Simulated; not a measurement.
# V_C (site 1) in SiC (P6_3mc), charge −2

Wanted: the geometry of V_C (site 1) at charge −2 in SiC (P6_3mc), and the states that it brings. We take a cell of 108 host atoms with 1 C taken out.

Main program and level: unnamed code; plane-wave PAW DFT, r2SCAN and HSE06; relaxation and single points of a defect supercell at fixed charge in a uniform background.

## Step 1: The starting structure

The cell holds 107 atoms: 54 Si and 53 C. Cell: a = 9.236 Å, b = 9.236 Å, c = 15.108 Å, α = 90.0°, β = 90.0°, γ = 120.0°. It derives from SiC (space group P6_3mc). Nearest the centre at fractional (0.556, 0.444, 0.542): Si88 at 1.89 Å, Si100 at 1.89 Å, Si53 at 1.89 Å, Si51 at 1.89 Å, C47 at 3.08 Å, C94 at 3.08 Å, C106 at 3.08 Å, C11 at 3.08 Å. The cell carries charge −2.

Screening for the image-charge correction: ε∞ = (7.09, 7.09, 7.35), ε0 = (10.43, 10.43, 10.95), computed on the host (DFPT, PBEsol, on the r2SCAN cell), and a cell off the functional's own equilibrium shifts the ionic part.

The cell's shortest repeat is 9.2 Å.

## Step 2: Geometry, r2SCAN

Each atom starts 0.05 Å or so off its site in a random direction: a symmetric start keeps its symmetry, and would miss off-centre moves and Jahn–Teller distortions. Forces are taken at one point at (¼, ¼, ¼). The cell holds 2 electrons more than the neutral one, with a uniform background that keeps it neutral on the whole.

Input file qm2.relax/input.yaml:

```yaml
crystal:
  lattice:
    - [3.07866498, 0.0, 0.0]
    - [-1.53933249, 2.66620208, 0.0]
    - [0.0, 0.0, 15.1078644]
  atoms:
    - { symbol: Si, position: [0.333333, 0.666667, 0.832985] }
    - { symbol: Si, position: [0.666667, 0.333333, 0.332985] }
    - { symbol: Si, position: [0.666667, 0.333333, 0.666501] }
    - { symbol: Si, position: [0.333333, 0.666667, 0.166501] }
    - { symbol: Si, position: [0.0, 0.0, 0.499722] }
    - { symbol: Si, position: [0.0, 0.0, 0.999722] }
    - { symbol: C, position: [0.0, 0.0, 0.874367] }
    - { symbol: C, position: [0.0, 0.0, 0.374367] }
    - { symbol: C, position: [0.333333, 0.666667, 0.707997] }
    - { symbol: C, position: [0.666667, 0.333333, 0.207997] }
    - { symbol: C, position: [0.666667, 0.333333, 0.541528] }
    - { symbol: C, position: [0.333333, 0.666667, 0.041528] }
  supercell: [3, 3, 1]
  defects: [{ vacancy: 58 }]
total_charge: -2
basis:
  ecutwfc: 500
  xc_grid: 2
hamiltonian:
  xc: r2scan
  pseudopotentials: { kind: paw, paw: { folder: soft_1 } }
kpoints:
  mp_grid: { grid: [1, 1, 1], shift: [0.25, 0.25, 0.25] }
scf:
  occupations: { method: fixed }
  max_iter: 80
output:
  forces: true
  charged_corrections:
    epsilon: [7.09, 7.09, 7.35]
    static_epsilon: [10.43, 10.43, 10.95]
    defect_position: [0.555556, 0.444444, 0.541529]
relax:
  f_tol: 0.02
  max_steps: 60
  random_displacement: { amplitude: 0.05, seed: 7300 }
checkpoint:
  write: "../qm2.relax.run"
  compress: false
  write_wavefunctions: true
  write_every: 100000
```

The run is started by

```bash
> dft run input.yaml --threads 8 --pin off --max-ram 18841MiB --backend cpu --events-out ev --progress --plain --runs-dir out
```

Numbers of over 12 decimals in the logs are rounded to 6 here.

Output:

```text
[... repeated set-up lines and file paths are left out, and long positions are rounded to six places ...]
Engine: dft, aarch64-unknown-linux-gnu
Pseudopotentials: kind: paw
Pseudopotential: Si, paw, valence charge 4, recommended cutoff 500 eV (meta_gga), soft_1/Si.paw
Pseudopotential: C, paw, valence charge 4, recommended cutoff 500 eV (meta_gga), soft_1/C.paw
Functional definition: r2SCAN
  parameter k0 = 0.174
  parameter k1 = 0.065
  parameter a1 = 4.9479
  exchange = r2scan_x(k0 = k0, k1 = k1, a1 = a1)
  correlation = r2scan_c
Crystal: 107 atoms, lattice volume = 1116.095 Å³
Basis set: ecut = 500 eV, 28399 PW (Γ), exchange–correlation on 144×144×240 points (8 copies of the dense FFT grid, shifted against one another)
Bands: 322, of which v1, the nominal top of the filled ones, is band 215 counted from 1 (214 counted from 0)
Symmetry: 1 space group operations
k-points: 1
Non-local potential: Si, projectors of the file, l = 0: 2, l = 1: 2, l = 2: 1
Non-local potential: C, projectors of the file, l = 0: 2, l = 1: 2, l = 2: 1
PAW form: soft (Blöchl's): semilocal exchange-correlation on the pseudo side does not see the compensation charge
PAW frozen core: Si, regenerated for the run's functional (the file was generated under x = pbe(κ = 0.804, μ = 0.219515), c = pbe(β = 0.066725))
PAW frozen core: C, regenerated for the run's functional (the file was generated under x = pbe(κ = 0.804, μ = 0.219515), c = pbe(β = 0.066725))
PAW one-centre angular grid: Si, 302 points (default); XC on 160 Gauss nodes
PAW one-centre angular grid: C, 302 points (default); XC on 219 of its mesh's 2255 points in the sphere
Initial density: superposition of atomic densities (chi_scale 0.1, normalization cell, long waves kept (reshape's long-wave potential 0.15 eV rms))
Initial wavefunctions: pseudopotential atomic-orbital guess
Functional: x = r2scan, c = r2scan; τ floored in thin density (d = 2e-4 eV/Å³)
SCF iter   1: F=—  HF=-47906.040320 eV  |F-HF|=—  |Δ(HF+E_count)|=         —  Δρ=1.29e-1  dr2=2.30e2  dr2_τ=2.68e1  ethr=3.10e-3  ⟨swp⟩=5.0  Hψ=1105  notcnv=0  defer=104
preconditioner: auto → Resta (q_TF=auto, 2.327 Å⁻¹)  ε∞=3.9  [insulator: Δε(μ)=0.169 eV  Ē_g=13.567 eV  n_scr=244 (ndim 8)  ℏωp=23.0 eV  f_vac=0.000  ε∞_Penn≈3.9]
SCF iter   2: F=—  HF=-47850.159777 eV  |F-HF|=—  |Δ(HF+E_count)|=    5.59e1  Δρ=4.77e-2  dr2=2.40e1  dr2_τ=2.60e0  ethr=3.10e-3  ⟨swp⟩=4.0  Hψ=754  notcnv=0  defer=101
SCF iter   3: F=—  HF=-47851.904122 eV  |F-HF|=—  |Δ(HF+E_count)|=    1.74e0  Δρ=2.00e-2  dr2=6.23e0  dr2_τ=1.02e-1  ethr=3.10e-3  ⟨swp⟩=3.0  Hψ=428  notcnv=0  defer=104
SCF iter   4: F=—  HF=-47852.607838 eV  |F-HF|=—  |Δ(HF+E_count)|=   7.04e-1  Δρ=1.07e-2  dr2=1.12e1  dr2_τ=5.82e-2  ethr=1.45e-3  ⟨swp⟩=3.0  Hψ=343  notcnv=0  defer=104
SCF iter   5: F=—  HF=-47852.372800 eV  |F-HF|=—  |Δ(HF+E_count)|=   2.35e-1  Δρ=7.23e-3  dr2=2.21e0  dr2_τ=1.39e-2  ethr=1.45e-3  ⟨swp⟩=3.0  Hψ=339  notcnv=0  defer=104
SCF iter   6: F=—  HF=-47852.172956 eV  |F-HF|=—  |Δ(HF+E_count)|=   2.00e-1  Δρ=4.69e-3  dr2=9.35e-1  dr2_τ=1.97e-3  ethr=5.13e-4  ⟨swp⟩=2.0  Hψ=224  notcnv=0  defer=104
SCF iter   7: F=—  HF=-47852.070840 eV  |F-HF|=—  |Δ(HF+E_count)|=   1.02e-1  Δρ=2.05e-3  dr2=2.31e-1  dr2_τ=1.70e-3  ethr=2.18e-4  ⟨swp⟩=3.0  Hψ=267  notcnv=0  defer=105
SCF iter   8: F=—  HF=-47852.064456 eV  |F-HF|=—  |Δ(HF+E_count)|=   6.38e-3  Δρ=6.26e-4  dr2=7.87e-3  dr2_τ=1.53e-4  ethr=5.36e-5  ⟨swp⟩=2.0  Hψ=332  notcnv=0  defer=105
SCF iter   9: F=—  HF=-47852.064361 eV  |F-HF|=—  |Δ(HF+E_count)|=   9.43e-5  Δρ=2.53e-4  dr2=1.67e-3  dr2_τ=3.63e-5  ethr=1.83e-6  ⟨swp⟩=2.0  Hψ=351  notcnv=0  defer=105
SCF iter  10: F=—  HF=-47852.064346 eV  |F-HF|=—  |Δ(HF+E_count)|=   1.57e-5  Δρ=7.88e-5  dr2=2.07e-4  dr2_τ=4.09e-6  ethr=3.88e-7  ⟨swp⟩=3.0  Hψ=403  notcnv=0  defer=105
SCF iter  11: F=—  HF=-47852.064363 eV  |F-HF|=—  |Δ(HF+E_count)|=   1.75e-5  Δρ=4.18e-5  dr2=5.08e-5  dr2_τ=5.91e-7  ethr=4.81e-8  ⟨swp⟩=3.0  Hψ=421  notcnv=0  defer=105
SCF iter  12: F=-47852.064355 eV  HF=-47852.064362 eV  |F-HF|=6.59e-6  |Δ(HF+E_count)|=   1.29e-6  Δρ=1.24e-5  dr2=8.24e-6  dr2_τ=7.19e-8  ethr=2.33e-9  ⟨swp⟩=3.0  Hψ=930  notcnv=0
SCF 1 converged in 12 iterations: F = -47852.064355 eV  dr2 = 8.24e-6
  greatest PAW one-centre occupation: 0.673 electrons in one spin orbital (limit 2), on the C atom at site 69 (counted from 0), in its partial waves of l = 0
relax step   1: F+E_penalty+E_count = -47852.06435517 eV  Δ(F+E_penalty+E_count) = +0.000e0 eV  max|allowed force component| = 2.116e0 eV/Å  Δτ_max = 0.0000 Å  (12 SCF iters, dr2 threshold 1.00e-5 eV, accepted)
[... the SCF cycles and remarks between the steps are left out from here to the last step ...]
relax step   2: F+E_penalty+E_count = -47855.36478636 eV  Δ(F+E_penalty+E_count) = -3.300e0 eV  max|allowed force component| = 1.608e0 eV/Å  Δτ_max = 0.1848 Å  (6 SCF iters, dr2 threshold 1.00e-4 eV, accepted)
relax step   3: F+E_penalty+E_count = -47856.54543235 eV  Δ(F+E_penalty+E_count) = -1.181e0 eV  max|allowed force component| = 6.805e-1 eV/Å  Δτ_max = 0.1975 Å  (6 SCF iters, dr2 threshold 1.00e-4 eV, accepted)
relax step   4: F+E_penalty+E_count = -47856.68783709 eV  Δ(F+E_penalty+E_count) = -1.424e-1 eV  max|allowed force component| = 4.937e-1 eV/Å  Δτ_max = 0.0381 Å  (5 SCF iters, dr2 threshold 8.30e-5 eV, accepted)
relax step   5: F+E_penalty+E_count = -47856.77119496 eV  Δ(F+E_penalty+E_count) = -8.336e-2 eV  max|allowed force component| = 5.644e-1 eV/Å  Δτ_max = 0.0736 Å  (5 SCF iters, dr2 threshold 4.37e-5 eV, accepted)
relax step   6: F+E_penalty+E_count = -47856.91743993 eV  Δ(F+E_penalty+E_count) = -1.462e-1 eV  max|allowed force component| = 4.293e-1 eV/Å  Δτ_max = 0.1952 Å  (6 SCF iters, dr2 threshold 1.00e-4 eV, accepted)
relax step   7: F+E_penalty+E_count = -47856.97625883 eV  Δ(F+E_penalty+E_count) = -5.882e-2 eV  max|allowed force component| = 3.722e-1 eV/Å  Δτ_max = 0.0379 Å  (4 SCF iters, dr2 threshold 1.00e-4 eV, accepted)
relax step   8: F+E_penalty+E_count = -47857.00171410 eV  Δ(F+E_penalty+E_count) = -2.546e-2 eV  max|allowed force component| = 9.654e-2 eV/Å  Δτ_max = 0.0451 Å  (4 SCF iters, dr2 threshold 8.02e-5 eV, accepted)
relax step   9: F+E_penalty+E_count = -47857.00356293 eV  Δ(F+E_penalty+E_count) = -1.849e-3 eV  max|allowed force component| = 5.574e-2 eV/Å  Δτ_max = 0.0127 Å  (5 SCF iters, dr2 threshold 6.27e-7 eV, accepted)
SCF iter   1: F=—  HF=-47857.005315 eV  |F-HF|=—  |Δ(HF+E_count)|=         —  Δρ=3.16e-4  dr2=1.37e-3  dr2_τ=1.33e-3  ethr=2.98e-6  ⟨swp⟩=5.0  Hψ=610  notcnv=0  defer=105
SCF iter   2: F=—  HF=-47857.005171 eV  |F-HF|=—  |Δ(HF+E_count)|=   1.44e-4  Δρ=1.74e-4  dr2=3.49e-4  dr2_τ=2.39e-6  ethr=3.19e-7  ⟨swp⟩=2.0  Hψ=443  notcnv=0  defer=105
SCF iter   3: F=—  HF=-47857.005081 eV  |F-HF|=—  |Δ(HF+E_count)|=   8.94e-5  Δρ=2.79e-5  dr2=6.24e-6  dr2_τ=1.11e-6  ethr=8.12e-8  ⟨swp⟩=2.0  Hψ=404  notcnv=0  defer=105
SCF iter   4: F=—  HF=-47857.004652 eV  |F-HF|=—  |Δ(HF+E_count)|=   4.29e-4  Δρ=9.82e-6  dr2=6.69e-7  dr2_τ=4.70e-8  ethr=1.45e-9  ⟨swp⟩=2.0  Hψ=428  notcnv=0  defer=101
SCF iter   5: F=-47857.004653 eV  HF=-47857.004653 eV  |F-HF|=4.05e-8  |Δ(HF+E_count)|=   3.87e-7  Δρ=2.44e-6  dr2=8.77e-8  dr2_τ=8.80e-9  ethr=2.33e-11  ⟨swp⟩=5.0  Hψ=1080  notcnv=0
SCF 10 converged in 5 iterations: F = -47857.004653 eV  dr2 = 8.77e-8
relax step  10: F+E_penalty+E_count = -47857.00465278 eV  Δ(F+E_penalty+E_count) = -1.090e-3 eV  max|allowed force component| = 8.678e-3 eV/Å  Δτ_max = 0.0064 Å  (5 SCF iters, accepted)
NSCF: frozen V_eff on 1 k-points
the band table was solved once a step of the walk had ended and its energy, with any forces and stress, was formed, with the checks that follow a solve (1735 applications of the Hamiltonian). They found nothing against the state; [...]
iter 1 solved again at ethr=2.04e-11 eV; its pass at ethr=3.10e-3 eV (dr2=8.77e-8 eV) is discarded
SCF iter   1: F=—  HF=-47857.004653 eV  |F-HF|=—  |Δ(HF+E_count)|=         —  Δρ=2.44e-6  dr2=8.77e-8  dr2_τ=8.80e-9  ethr=2.04e-11  ⟨swp⟩=1.0  Hψ=896  notcnv=0
SCF iter   2: F=-47857.004653 eV  HF=-47857.004653 eV  |F-HF|=5.99e-9  |Δ(HF+E_count)|=   5.38e-9  Δρ=1.08e-6  dr2=1.06e-8  dr2_τ=9.26e-10  ethr=2.04e-11  ⟨swp⟩=4.0  Hψ=863  notcnv=0
SCF 11 converged in 2 iterations: F = -47857.004653 eV  dr2 = 1.06e-8
NSCF: frozen V_eff on 1 k-points
the band table was solved once a step of the walk had ended and its energy, with any forces and stress, was formed, with the checks that follow a solve (1044 applications of the Hamiltonian). They found nothing against the state; [...]
SCF converged after 2 iterations
Free energy (F): -47857.004653 eV
Harris-Foulkes:  -47857.004653 eV  (|F-HF|=5.99e-9)
Internal energy: -47857.004653 eV  (E = F + TS)
E sigma→0 (E₀):  -47857.004653 eV
Fermi energy:    10.789182 eV
--- Per-component energies (eV) ---
  E_band       = 1350.946882
  E_kinetic    = 7141.984604
  E_local      = -5124.976362  (includes V_loc(G=0)·N_el)
  E_nonlocal   = 2363.240760
  E_hartree    = 1747.885944
  E_xc         = -5447.712111
  E_vxc        = -6322.016546  (∫ρ·V_xc dr)
  E_paw        = -33373.279688  (= ΣΔE_a)
  E_vpaw       = -497.291587  (= ΣTr[D̂ρ^β])
  E_aug_tail   = 0.000807  (compensation charges beyond the density's cutoff)
  E_vtau       = 294.233307  (kinetic-family band-sum trace: ∫τ·v_τ [+ j·A + Jᵃ·Aᵃ] dr)
  E_ewald      = -15158.708203
  E_core_change = -5.440403  (= ΣΔE_core)
  E_smearing   = -0.000000  (= −TS)
  E_closure    = 0.000000  (closes the sum)
  E_deformation_potential = -35.943400  (in the stress; not in F)
  Σ components = -47857.004653   (vs F -47857.004653, Δ=0.00e0)
--- Forces (eV/Å), atoms counted from 1 ---
  atom   1  Si     0.00065621     0.00012932    -0.00003252
  atom   2  Si     0.00123845     0.00033630    -0.00129844
  [... 8 atoms left out ...]
  atom  11  C      0.00035327     0.00287737    -0.00023605
  [... 11 atoms left out ...]
  atom  23  C     -0.00229740     0.00044298    -0.00101591
  [... 23 atoms left out ...]
  atom  47  C     -0.00130993    -0.00340158     0.00122652
  [... 3 atoms left out ...]
  atom  51  Si    -0.00050182    -0.00245650    -0.00489171
  [... 1 atom left out ...]
  atom  53  Si     0.00703483     0.00174198     0.00184555
  [... 16 atoms left out ...]
  atom  70  C      0.00092394     0.00157317    -0.00228882
  [... 17 atoms left out ...]
  atom  88  Si    -0.00286243     0.00261861     0.00241462
  [... 5 atoms left out ...]
  atom  94  C     -0.00356951    -0.00141199    -0.00321406
  [... 5 atoms left out ...]
  atom 100  Si     0.00302656    -0.00866188    -0.00166408
  [... 5 atoms left out ...]
  atom 106  C     -0.00268378     0.00076688     0.00133618
  [... 1 atom left out ...]
  max |Σ_I F_I| component: 5.14e-2 eV/Å
--- Charged-cell corrections in eV (Makov–Payne, q = -2.000 e, ε = [10.430, 10.430, 10.950]) ---
  F (periodic)     = -47857.004653  (uncorrected; the corrections below are reported, never added to it)
  E_corr1          = +0.666091  (monopole, q²α_M/2ε̄L, of the cell on which ε is isotropic)
  F Makov-Payne    = -47856.338562  (F + E_corr1; no measured alignment; for a localised charge, not one spread in a band: unchecked)
  no potential alignment in this run, which stands beside a crystal: run the host's input off dft write-host-input, and read the two finished runs by dft place-levels (neither reads a slab, a wire or a sheet, whose cell leaves a vacuum)
--- Band table (eV) ---
  k-point 0: bands = ["-6.6141", "-6.1922", "-6.1286", "-6.1134", [... 314 left out ...] "17.9830", "18.0186", "18.0418", "18.0630"]
--- Relaxed structure (10 steps of the walk, 10 accepted, 0 SCFs on fresh bases) ---
  F+E_penalty+E_count = -47857.00465278 eV   max|allowed force component| = 8.678e-3 eV/Å
  atoms:
    - { symbol: Si, position: [0.112490, 0.219941, 0.832163] }
    - { symbol: Si, position: [0.219308, 0.111635, 0.332654] }
    [... 8 atoms left out ...]
    - { symbol: C, position: [0.216274, 0.105212, 0.541597] }
    [... 11 atoms left out ...]
    - { symbol: C, position: [0.225384, 0.441395, 0.540115] }
    [... 23 atoms left out ...]
    - { symbol: C, position: [0.551322, 0.114557, 0.543203] }
    [... 3 atoms left out ...]
    - { symbol: Si, position: [0.565893, 0.432982, 0.663547] }
    [... 1 atom left out ...]
    - { symbol: Si, position: [0.341582, 0.325693, 0.496197] }
    [... 16 atoms left out ...]
    - { symbol: C, position: [0.557790, 0.773874, 0.540140] }
    [... 17 atoms left out ...]
    - { symbol: Si, position: [0.627314, 0.371795, 0.514904] }
    [... 5 atoms left out ...]
    - { symbol: C, position: [0.884839, 0.448006, 0.543188] }
    [... 5 atoms left out ...]
    - { symbol: Si, position: [0.673575, 0.657787, 0.496080] }
    [... 5 atoms left out ...]
    - { symbol: C, position: [0.894005, 0.782937, 0.541554] }
    [... 1 atom left out ...]
```

The job ended after 2.1 min (8 threads of Arm Neoverse V2, shared host; peak memory 3 GiB).

Step by step:

```tsv
step	energy less that of the first step (eV)	largest force component (eV/Å)
1	0.0000	2.1157
2	-3.3004	1.6075
3	-4.4811	0.6805
4	-4.6235	0.4937
5	-4.7068	0.5644
6	-4.8531	0.4293
7	-4.9119	0.3722
8	-4.9374	0.0965
9	-4.9392	0.0557
10	-4.9403	0.0087
```

The atoms that moved most (Å, from the sites as typed, ahead of the random displacement, the mean shift of all atoms taken out):

```tsv
atom	dx	dy	dz	length
Si88	-0.541	0.312	0.227	0.664
Si51	0.149	-0.087	-0.047	0.179
Si53	0.112	-0.057	-0.056	0.137
Si100	0.105	-0.067	-0.057	0.137
C91	-0.093	0.055	0.035	0.114
C57	0.078	-0.047	-0.047	0.102
Si38	-0.046	0.064	0.052	0.094
Si85	-0.077	0.009	0.052	0.094
```

The largest force component ends at 0.0087 eV/Å, within the tolerance of 0.02 eV/Å. The energy fell by 4.94 eV, counted from the randomly displaced start.

The atoms nearest to the centre after the run:

```tsv
atom	distance (Å)
Si88	1.223
Si100	1.842
Si53	1.847
Si51	1.852
C57	2.990
C91	2.997
C94	3.025
C47	3.028
C70	3.032
C23	3.036
```

Among the atoms that came to bonding distance: Si51–Si88 2.45 Å (from 3.08); Si53–Si88 2.47 Å (from 3.08); Si100–Si88 2.47 Å (from 3.08).

(Part 1 of 2 ends here.)

[Logs are printed without paths, hosts, clocks, repeated set-up lines and the standing remarks that a program may print on its own settings, such as how far it seeks lower states.]

[Hosts, paths, dates, database ids (printed as entryN), source tags and the programs' standing remarks are cut or masked in the printed files.]

[A defect's name tells the site on which it was built; relaxed atoms can leave that site.]

[For some hosts the program warned that the k-mesh of the response run may be too coarse for force constants and the static dielectric constant; such warnings are not shown here.]
